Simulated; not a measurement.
# How well the gap of CsGeCl3 (R3m) can be computed, part 2 of 2

Wanted: the gap of CsGeCl3 (R3m) by functionals, hybrids and G0W0, carried to the basis limit, with what remains uncertain.

Density functionals, hybrids, G0W0, plane waves, PAW. Known limits of the many-body steps: not at the basis limit; no spin-orbit coupling.

So far. Step 11 (G0W0, 4×4×4 mesh, 968 empty bands, screening to 190 eV): Against the run with 4×4×4 mesh, 342 empty bands, screening to 95 eV, the gap moves by +0.15 eV.

In doubt: masses and optical values from hybrid runs of this build are listed as unsure (step 12), which bears on the screening that GW takes from such a start.

## Step 12: G0W0@HSE06, 4×4×4 mesh, 968 empty bands, screening to 190 eV

One-shot GW remembers its start. Another functional's orbitals and levels show by how much.

This step: G0W0 on HSE06, plane waves, PAW.

File input.yaml:

```yaml
crystal:
  lattice:
    - [3.8468163907, 2.2209604787, 3.1783005336]
    - [-3.8468163907, 2.2209604787, 3.1783005336]
    - [0.0, -4.4419209574, 3.1783005336]
  atoms:
    - { symbol: Cs, position: [0.99840335, 0.99840335, 0.99840335] }
    - { symbol: Ge, position: [0.51553315, 0.51553315, 0.51553315] }
    - { symbol: Cl, position: [0.49671267, 0.49671267, 0.94863817] }
    - { symbol: Cl, position: [0.49671267, 0.94863817, 0.49671267] }
    - { symbol: Cl, position: [0.94863817, 0.49671267, 0.49671267] }
kpoints:
  mp_grid: { grid: [4, 4, 4] }
hamiltonian:
  xc: hse06
scf:
  occupations: { method: fixed }
gw:
  n_empty_bands: 968
  ecut_chi: 190.0
  qp_bands: [v2, c2]
  qp_kpoints: band_edges
  screening: { model: contour_deformation }
```

Command:

```bash
$ dft run input.yaml --threads 3 --pin off --max-ram 64512MiB --backend cuda --events-out ev --progress --plain --runs-dir out --devices 1 --max-vram 24GiB  # rebuilt from the run's record
```

Run time: 2.3 min. Hardware: 1 × NVIDIA H100 80GB HBM3 (shared by 3 runs) with 3 threads of AMD EPYC 7R13 (Zen 3), shared host; peak memory 4.1 GiB; 3.1 min of CPU time.

This step gave:

```yaml
bands_summed: 990
rpa_eps_infinity_on_this_mesh_eigenvalues: 3.032, 3.132, 3.132
plane_waves_in_the_screening_matrix: 961
g0w0_gap_on_the_mesh: 4.044 eV
k_of_the_valence_top: -0.5, -0.5, -0.5
k_of_the_conduction_bottom: -0.5, -0.5, -0.5
starting_gap_on_the_mesh: 2.852 eV
least_direct_g0w0_gap_on_the_computed_points: 4.044 eV
```

Against the run with 4×4×4 mesh, 968 empty bands, screening to 190 eV on PBE, the gap moves by +0.46 eV, while the start moved by +0.75 eV.

## Step 13: G0W0@PBE, 4×4×4 mesh, 968 empty bands, screening to 190 eV, plasmon pole

A plasmon pole stands in for the full frequency dependence of the screening; this run shows what that costs in accuracy.

This step: G0W0 on PBE, plane waves, PAW.

Changes to input.yaml since step 12:

```diff
@@ -14,3 +14,3 @@
 hamiltonian:
-  xc: hse06
+  xc: pbe
 scf:
@@ -22,2 +22,2 @@
   qp_kpoints: band_edges
-  screening: { model: contour_deformation }
+  screening: { model: godby_needs }
```

Run time: 63 s. Hardware: 1 × NVIDIA H100 80GB HBM3 (shared by 3 runs) with 3 threads; peak memory 7.5 GiB.

Numbers from this step:

```yaml
bands_summed: 990
plasmon_pole_fit_frequency: 19.30 eV
rpa_eps_infinity_on_this_mesh_eigenvalues: 3.696, 3.818, 3.818
plane_waves_in_the_screening_matrix: 961
g0w0_gap_on_the_mesh: 3.580 eV
k_of_the_valence_top: -0.5, -0.5, -0.5
k_of_the_conduction_bottom: -0.5, -0.5, -0.5
starting_gap_on_the_mesh: 2.105 eV
least_direct_g0w0_gap_on_the_computed_points: 3.580 eV
```

Against the run with 4×4×4 mesh, 968 empty bands, screening to 190 eV, the gap moves by −0.007 eV.

## Step 14: G0W0@r2SCAN, 4×4×4 mesh, 968 empty bands, screening to 190 eV

This step: G0W0 on r2SCAN, plane waves, PAW.

Changes to input.yaml since step 13:

```diff
@@ -14,3 +14,3 @@
 hamiltonian:
-  xc: pbe
+  xc: r2scan
 scf:
@@ -22,2 +22,2 @@
   qp_kpoints: band_edges
-  screening: { model: godby_needs }
+  screening: { model: contour_deformation }
```

The job ended after 54 s (1 × NVIDIA H100 80GB HBM3 (shared by 3 runs) with 3 threads; peak memory 4.5 GiB; 1.8 min of CPU time).

Numbers from this step:

```
bands summed                                 : 990
RPA ε∞ on this mesh (eigenvalues)            : 3.324, 3.446, 3.446
plane waves in the screening matrix          : 961
G0W0 gap on the mesh                         : 3.850 eV
k of the valence top                         : -0.5, -0.5, -0.5
k of the conduction bottom                   : -0.5, -0.5, -0.5
starting gap on the mesh                     : 2.408 eV
least direct G0W0 gap on the computed points : 3.850 eV
```

Against the run with 4×4×4 mesh, 968 empty bands, screening to 190 eV on HSE06, the gap moves by −0.19 eV, while the start moved by −0.44 eV.

## Step 15: The ladder

Times are wall times on 1 × NVIDIA H100 80GB HBM3 (shared by 3 runs) with 3 threads of AMD EPYC 7R13 (Zen 3), shared host, good to a factor of about two. G0W0 rows are gaps on the mesh, lowered by the amount that the mesh misses the start's edges, a rough step that assumes the same correction there.

```csv
level,gap (eV),least direct gap (eV),time
PBE,2.10,2.10,4.2 s
LDA,1.97,1.97,2.4 s
PBE+SOC,2.01,2.01,3.1 s
r2SCAN,2.41,2.41,4.9 s
HSE06,2.85,2.85,31 s
PBE0,3.53,3.53,32 s
DDH-PBE0,3.66,3.66,44 s
G0W0@PBE (342 empty bands),3.44,-,12 s
G0W0@PBE (968 empty bands),3.59,-,45 s
G0W0@HSE06 (968 empty bands),4.04,-,2.3 min
"G0W0@PBE (968 empty bands, plasmon pole)",3.58,-,63 s
G0W0@r2SCAN (968 empty bands),3.85,-,54 s
```

## Step 16: Adding up the best estimate

```csv
term,eV,running total (eV)
"G0W0 on the mesh, top rung",3.587,3.587
"to the limit, by a line in one over the bands through the two top rungs",+0.087,3.674
"spin-orbit change, from PBE",−0.094,3.580
```

Changes that are not added in, each against a run with equal bands and cutoff:

```csv
change,eV
start HSE06,+0.46
plasmon pole in place of full frequency,−0.01
start r2SCAN,+0.26
```

## Step 17: What came out

```yaml
pbe_gap: 2.10 eV, indirect (only 1 meV under the direct gap)
hse06: 2.85 eV
pbe0: 3.53 eV
ddh_pbe0: 3.66 eV
g0w0_top_rung_on_the_mesh: 3.59 eV
best_estimate_g0w0_pbe_with_spin_orbit_change: 3.58 eV
gw_settings_of_the_top_rung: 4×4×4 mesh, 968 empty bands, screening to 190 eV
known_limits: one-shot GW, static lattice; one k mesh, untested
```

In words: The best estimate for G0W0@PBE is 3.58 eV, direct on the mesh, against 2.01 eV at the start (both with spin-orbit coupling). The limit rests on the two highest rungs, unchecked by another pair. Of the changes left open the largest, +0.46 eV, comes from starting at HSE06. Among the functionals DDH-PBE0 comes nearest: −0.01 eV from the estimate without its spin-orbit term (3.67 eV). The RPA ε∞ on the GW mesh averages 3.8 against 3.7 from perturbation theory, which takes a denser mesh of its own and holds the xc response as well. All runs took 7.6 min, 69 % of it in G0W0.

[Paths, hosts, dates, memory and timing lines, banners, echoed tables and standing remarks are left out of the program output.]

[Logs are printed without paths, hosts, clocks, repeated set-up lines and the standing remarks that a program may print on its own settings, such as how far it seeks lower states.]

[Runs of the session that timed out or met a known fault of the program may be left out.]

[Cells called generated may have been cut or substituted from an entry of the Crystallography Open Database or the Materials Project.]

[Hosts, paths, dates, database ids (printed as entryN), source tags and the programs' standing remarks are cut or masked in the printed files.]
